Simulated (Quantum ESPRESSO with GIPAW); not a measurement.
## Solid-state NMR of BaF2 (Frankdicksonite) by GIPAW

Wanted: NMR shieldings for each site of BaF2 (Frankdicksonite).

**The experiment to be reproduced.** 19F isotropic shift -14.3 ppm, in “NMR parameters in alkali, alkaline earth and rare earth fluorides from first principle calculations” (2011; arXiv:1105.1645). Shifts are on the scales named with the reference lines below.

Main program and level: Quantum ESPRESSO with GIPAW 8.0dev (patched build); DFT, PBE, plane-wave PAW (pslibrary 1.0.0 recipes), scalar-relativistic, GIPAW; a patched development version of the program.

This is a report of a sequence of runs, with most program output left out.

## (1) Starting point

It takes space group Fm-3m (No. 225, cubic). The conventional cell has a = 6.200 Å, b = 6.200 Å, c = 6.200 Å, α = 90.00°, β = 90.00°, γ = 90.00°. Nearest to Ba lie 8 F at 2.68 Å. Nearest to F lie 4 Ba at 2.68 Å. Farther neighbours and most contacts between anions are not listed.

Coordinates:

```cif
data_structure
_symmetry_space_group_name_H-M 'P 1'
_symmetry_Int_Tables_number 1
_cell_length_a 4.3841
_cell_length_b 4.3841
_cell_length_c 4.3841
_cell_angle_alpha 60.000
_cell_angle_beta 60.000
_cell_angle_gamma 60.000
_cell_volume 59.58
loop_
_atom_site_label
_atom_site_type_symbol
_atom_site_fract_x
_atom_site_fract_y
_atom_site_fract_z
_atom_site_occupancy
Ba1 Ba 0.00000 0.00000 0.00000 1
F2 F 0.75000 0.75000 0.75000 1
F3 F 0.25000 0.25000 0.25000 1
```

The cell is an entry of the Crystallography Open Database.

A relaxation of the atoms beforehand (Quantum ESPRESSO with GIPAW) moved none by more than 0.003 Å.

## (2) The SCF step

First the ground state. The response equations take the occupied wavefunctions as exact, so conv_thr is set much tighter than for an energy. No empty states are asked for: the response is solved without them. The mesh has a spacing of 0.36 Å⁻¹ at most. The PAW files were made with ld1.x from the pslibrary 1.0.0 recipes, with GIPAW reconstruction switched on (the recipe of F slightly mended, as the packaged one fails to give a sound file).

Input file scf.in:

```
&control
  calculation = 'scf'
  prefix = 'x'
  outdir = './tmp/'
  pseudo_dir = './'
/
&system
  ibrav = 0
  nat = 3
  ntyp = 2
  ecutwfc = 55
  ecutrho = 330
  nbnd = 12
/
&electrons
  conv_thr = 1.0d-10
  mixing_beta = 0.7
  electron_maxstep = 100
/
ATOMIC_SPECIES
  Ba 137.327 Ba.pbe-spn-kjpaw_psl.1.0.0-gipaw.UPF
  F 18.998 F.pbe-n-kjpaw_psl.1.0.0-gipaw.UPF
CELL_PARAMETERS angstrom
  0.00000000 3.10005000 3.10005000
  3.10005000 0.00000000 3.10005000
  3.10005000 3.10005000 0.00000000
ATOMIC_POSITIONS crystal
  Ba 0.00000000 0.00000000 0.00000000
  F 0.75000000 0.75000000 0.75000000
  F 0.25000000 0.25000000 0.25000000
K_POINTS automatic
  5 5 5 0 0 0
```

Started as:

```sh
> mpirun -np 4 pw.x -nk 4 -in scf.in > scf.out
```

Run time: 7.4 s. Hardware: 4 MPI ranks of Arm Neoverse V1, shared host; peak memory 0.44 GiB.

It converged in 15 cycles to an estimated accuracy of 1e-11 Ry, on 10 irreducible k-points.

## (3) Shieldings

The job finds the current that a weak uniform field induces (applied as a long wave, q_gipaw) and the field that this current makes at each nucleus. On atoms with p or d valence electrons much of the paramagnetic part arises close to the nucleus, where the PAW partial waves rebuild the true states. pawproj makes the reconstruction use the PAW data sets' own projectors.

Input file nmr.in:

```
&inputgipaw
  job = 'nmr'
  prefix = 'x'
  tmp_dir = './tmp/'
  restart_mode = 'from_scratch'
  verbosity = 'low'
  q_gipaw = 0.01
  spline_ps = .true.
  conv_threshold = 1.0d-11
  use_nmr_macroscopic_shape = .false.
  pawproj(1) = .true.
  pawproj(2) = .true.
/
```

Started as:

```sh
> mpirun -np 4 gipaw.x -in nmr.in > nmr.out
```

It took 36 s on 4 MPI ranks; peak memory 0.33 GiB.

The f-sum rule is met to 0.0045 of 24.6 (0.02 %). Converged shieldings require that this miss be small, but a small miss does not prove them. This build smooths some augmentation functions of the files as it reads them, which, it says, moves results; by how much was not measured here.

From the symmetric part of each tensor, with principal values σ11 ≤ σ22 ≤ σ33: σ_iso is their mean, the span is σ33 − σ11 and the skew 3(σ_iso − σ22)/span. (gipaw.x prints an anisotropy in another convention.)

| site | atom no. | atoms in cell | σ_iso (ppm) | span (ppm) | skew |
| --- | --- | --- | --- | --- | --- |
| Ba | 1 | 1 | 5269 | 0 | - |
| F | 2 | 2 | 138.3 | 0.0 | - |

The macroscopic shape term is switched off. For a spherical sample the valence susceptibility of this run would add about 9 ppm to every site, a rough estimate, since the susceptibility converges slowly and lacks part of the PAW terms. Differences within the crystal don't depend on it, but shieldings of different compounds can't be compared to better than a few ppm without it.

Ba and F sit on cubic site symmetry, where the tensor must be isotropic.

How the isotropic values are made up (ppm). The core part is that of the free atom's core; bare is the current of the smooth valence states; the last two are what the PAW spheres add to the diamagnetic and the paramagnetic current:

| site | core | bare | reconstruction, dia | reconstruction, para |
| --- | --- | --- | --- | --- |
| Ba | 6129.8 | 105.6 | -38.7 | -927.6 |
| F | 306.4 | 60.4 | 43.0 | -271.4 |

## (4) Sites, surroundings and shifts

Spectra are read against a reference compound, and shifts rise as shieldings fall. A slope other than one corrects for the functional's tendency to overstate or understate differences of shielding.

Shifts follow from reference lines fitted to measured solids with this functional and these files. 19F: δ = (71.5 − σ) / 1.404, zero at CFCl3, fitted to 6 measured values, from CdF2, KF, LiF, MgF2, NaF and ZnF2, with a scatter of 3.3 ppm r.m.s. (this compound left out) (CaF2 fall off this line, as semilocal functionals put their cations' empty d or f shells too low, and are left out), on σ without the shape term. Kinds of site that fitted badly were split off after the misses were seen, so the scatter is that of the points kept.

Covalently bonded atoms count as neighbours within 1.18 times the sum of their radii. Otherwise a cation's neighbours lie within 1.2 times its shortest bond (1.3 for large cations, each anion's radius taken off where they differ), and an anion's are the cations that count it.

| site | atom no. | atoms in cell | surroundings | bonds (Å) | δ_iso (ppm) |
| --- | --- | --- | --- | --- | --- |
| Ba | 1 | 1 | BaF8 | 2.685 | - |
| F | 2 | 2 | bound to Ba4 | 2.685 | -47.6 |

Simulated spectrum, 19F MAS at 60 kHz, 16.4 T (657.3 MHz), lines broadened by 2 ppm; rigid lattice, with dipolar and J couplings left out: a single narrow line at -47.6 ppm.

## (5) Cost against result

Each row names what was changed: another mesh tests the sampling of the zone; another functional shows how far the paramagnetic term hangs on the exchange-correlation form; another cutoff tests the basis.

Changes of σ_iso (ppm) against the run above (PBE, cutoffs 55 and 330 Ry, mesh 5×5×5, 2.9 min). Times are CPU times of pw.x and gipaw.x together, on 4 MPI ranks of Arm Neoverse V1, shared host; on a shared host they are rough. A run is marked as doubtful where the f-sum miss passes 0.015 electrons, or that much for each three atoms in larger cells (with Tl, Pb, Hg, Bi or Sn a third of that, or a mesh spacing over 0.26 Å⁻¹), or where the susceptibility is unphysically large.

| run | CPU time | f-sum miss | Ba | F |
| --- | --- | --- | --- | --- |
| mesh 6×6×6 | 4.3 min | 0.0044 | +0.1 | +0.0 |
| LDA | 2.8 min | 0.0044 | -79.9 | -24.5 |
| cutoffs 40 and 320 Ry (marked) | 2.3 min | 0.027 | +1.5 | +0.6 |
| mesh 3×3×3 (coarse on purpose) | 81 s | 0.0098 | -9.9 | -5.7 |
| Wu-Cohen | 2.8 min | 0.0043 | -25.9 | -5.4 |

The largest move is -79.9 ppm, on Ba, from LDA.

## (6) A run with a fault

For contrast, the same job on a spoilt input.

Edit scf.in of step 2 so:

```diff
@@ -10,4 +10,4 @@
   ntyp = 2
-  ecutwfc = 55
-  ecutrho = 330
+  ecutwfc = 35
+  ecutrho = 70
   nbnd = 12
```

Started as:

```sh
> mpirun -np 4 pw.x -nk 4 -in scf.in > scf.out
```

This SCF reached its threshold; then the response:

nmr.in is that of step 3.

Started as:

```sh
> mpirun -np 4 gipaw.x -in nmr.in > nmr.out
```

The job ended after 14 s (4 MPI ranks; peak memory 0.2 GiB; 57 s of CPU time).

The run ends without an error, but the fault (a lowered wave cutoff with a density cutoff of only 2 times it) moves σ_iso of Ba by -8.1 ppm (both without the shape term); the f-sum rule is missed by 0.079 electrons. Its numbers are not to be used. The smooth density needs four times the wave cutoff, and augmentation charges more.

## (7) Comparison with the measured values

| quantity | site | measured | calculated | difference |
| --- | --- | --- | --- | --- |
| 19F isotropic shift (ppm) | F | -14.3 | -47.6 | -33.3 |

## (8) What came out

| Quantity | Value |
| --- | --- |
| 19F shift | -47.6 ppm |
| 137Ba shielding without shape term | 5269 ppm |

What this shows: 19F has one site (bound to Ba4), with isotropic shift -47.6 ppm. Verdict on the shifts: 19F poor, missed by 33.4 ppm at most, 10.2 times the scatter of its line. Going to mesh 6×6×6 changes no isotropic shielding by more than 0.06 ppm, so the main run is converged in that respect. A higher cutoff was not carried through on these files. The cheaper run with mesh 3×3×3 takes about 45 % of the time and is off by 5.7 ppm on F, and by 10 ppm at most. The largest change with the functional is 79.9 ppm in absolute shielding; part of that drops out once each functional has its own reference line. Spin-orbit coupling is missing, which matters for Ba. The scalar-relativistic files are used with non-relativistic response operators, which weighs most on the heavy atoms' own shieldings. The reference line is applied to F outside the kinds of site or the range that it was fitted on, so that the measured shift can be met; the miss may be far above the line's scatter. This build of gipaw.x prints that it is not audited and that its numbers are no references by themselves. It also reports spline_ps as false although the input sets it; why was not traced.

[Logs are printed without paths, hosts, clocks, repeated set-up lines and the standing remarks that a program may print on its own settings, such as how far it seeks lower states.]

[Hosts, paths, dates, database ids (printed as entryN), source tags and the programs' standing remarks are cut or masked in the printed files.]

[Where no reference line passes its bar on scatter, no shift is given, so a measured shift of this compound may stand uncompared.]
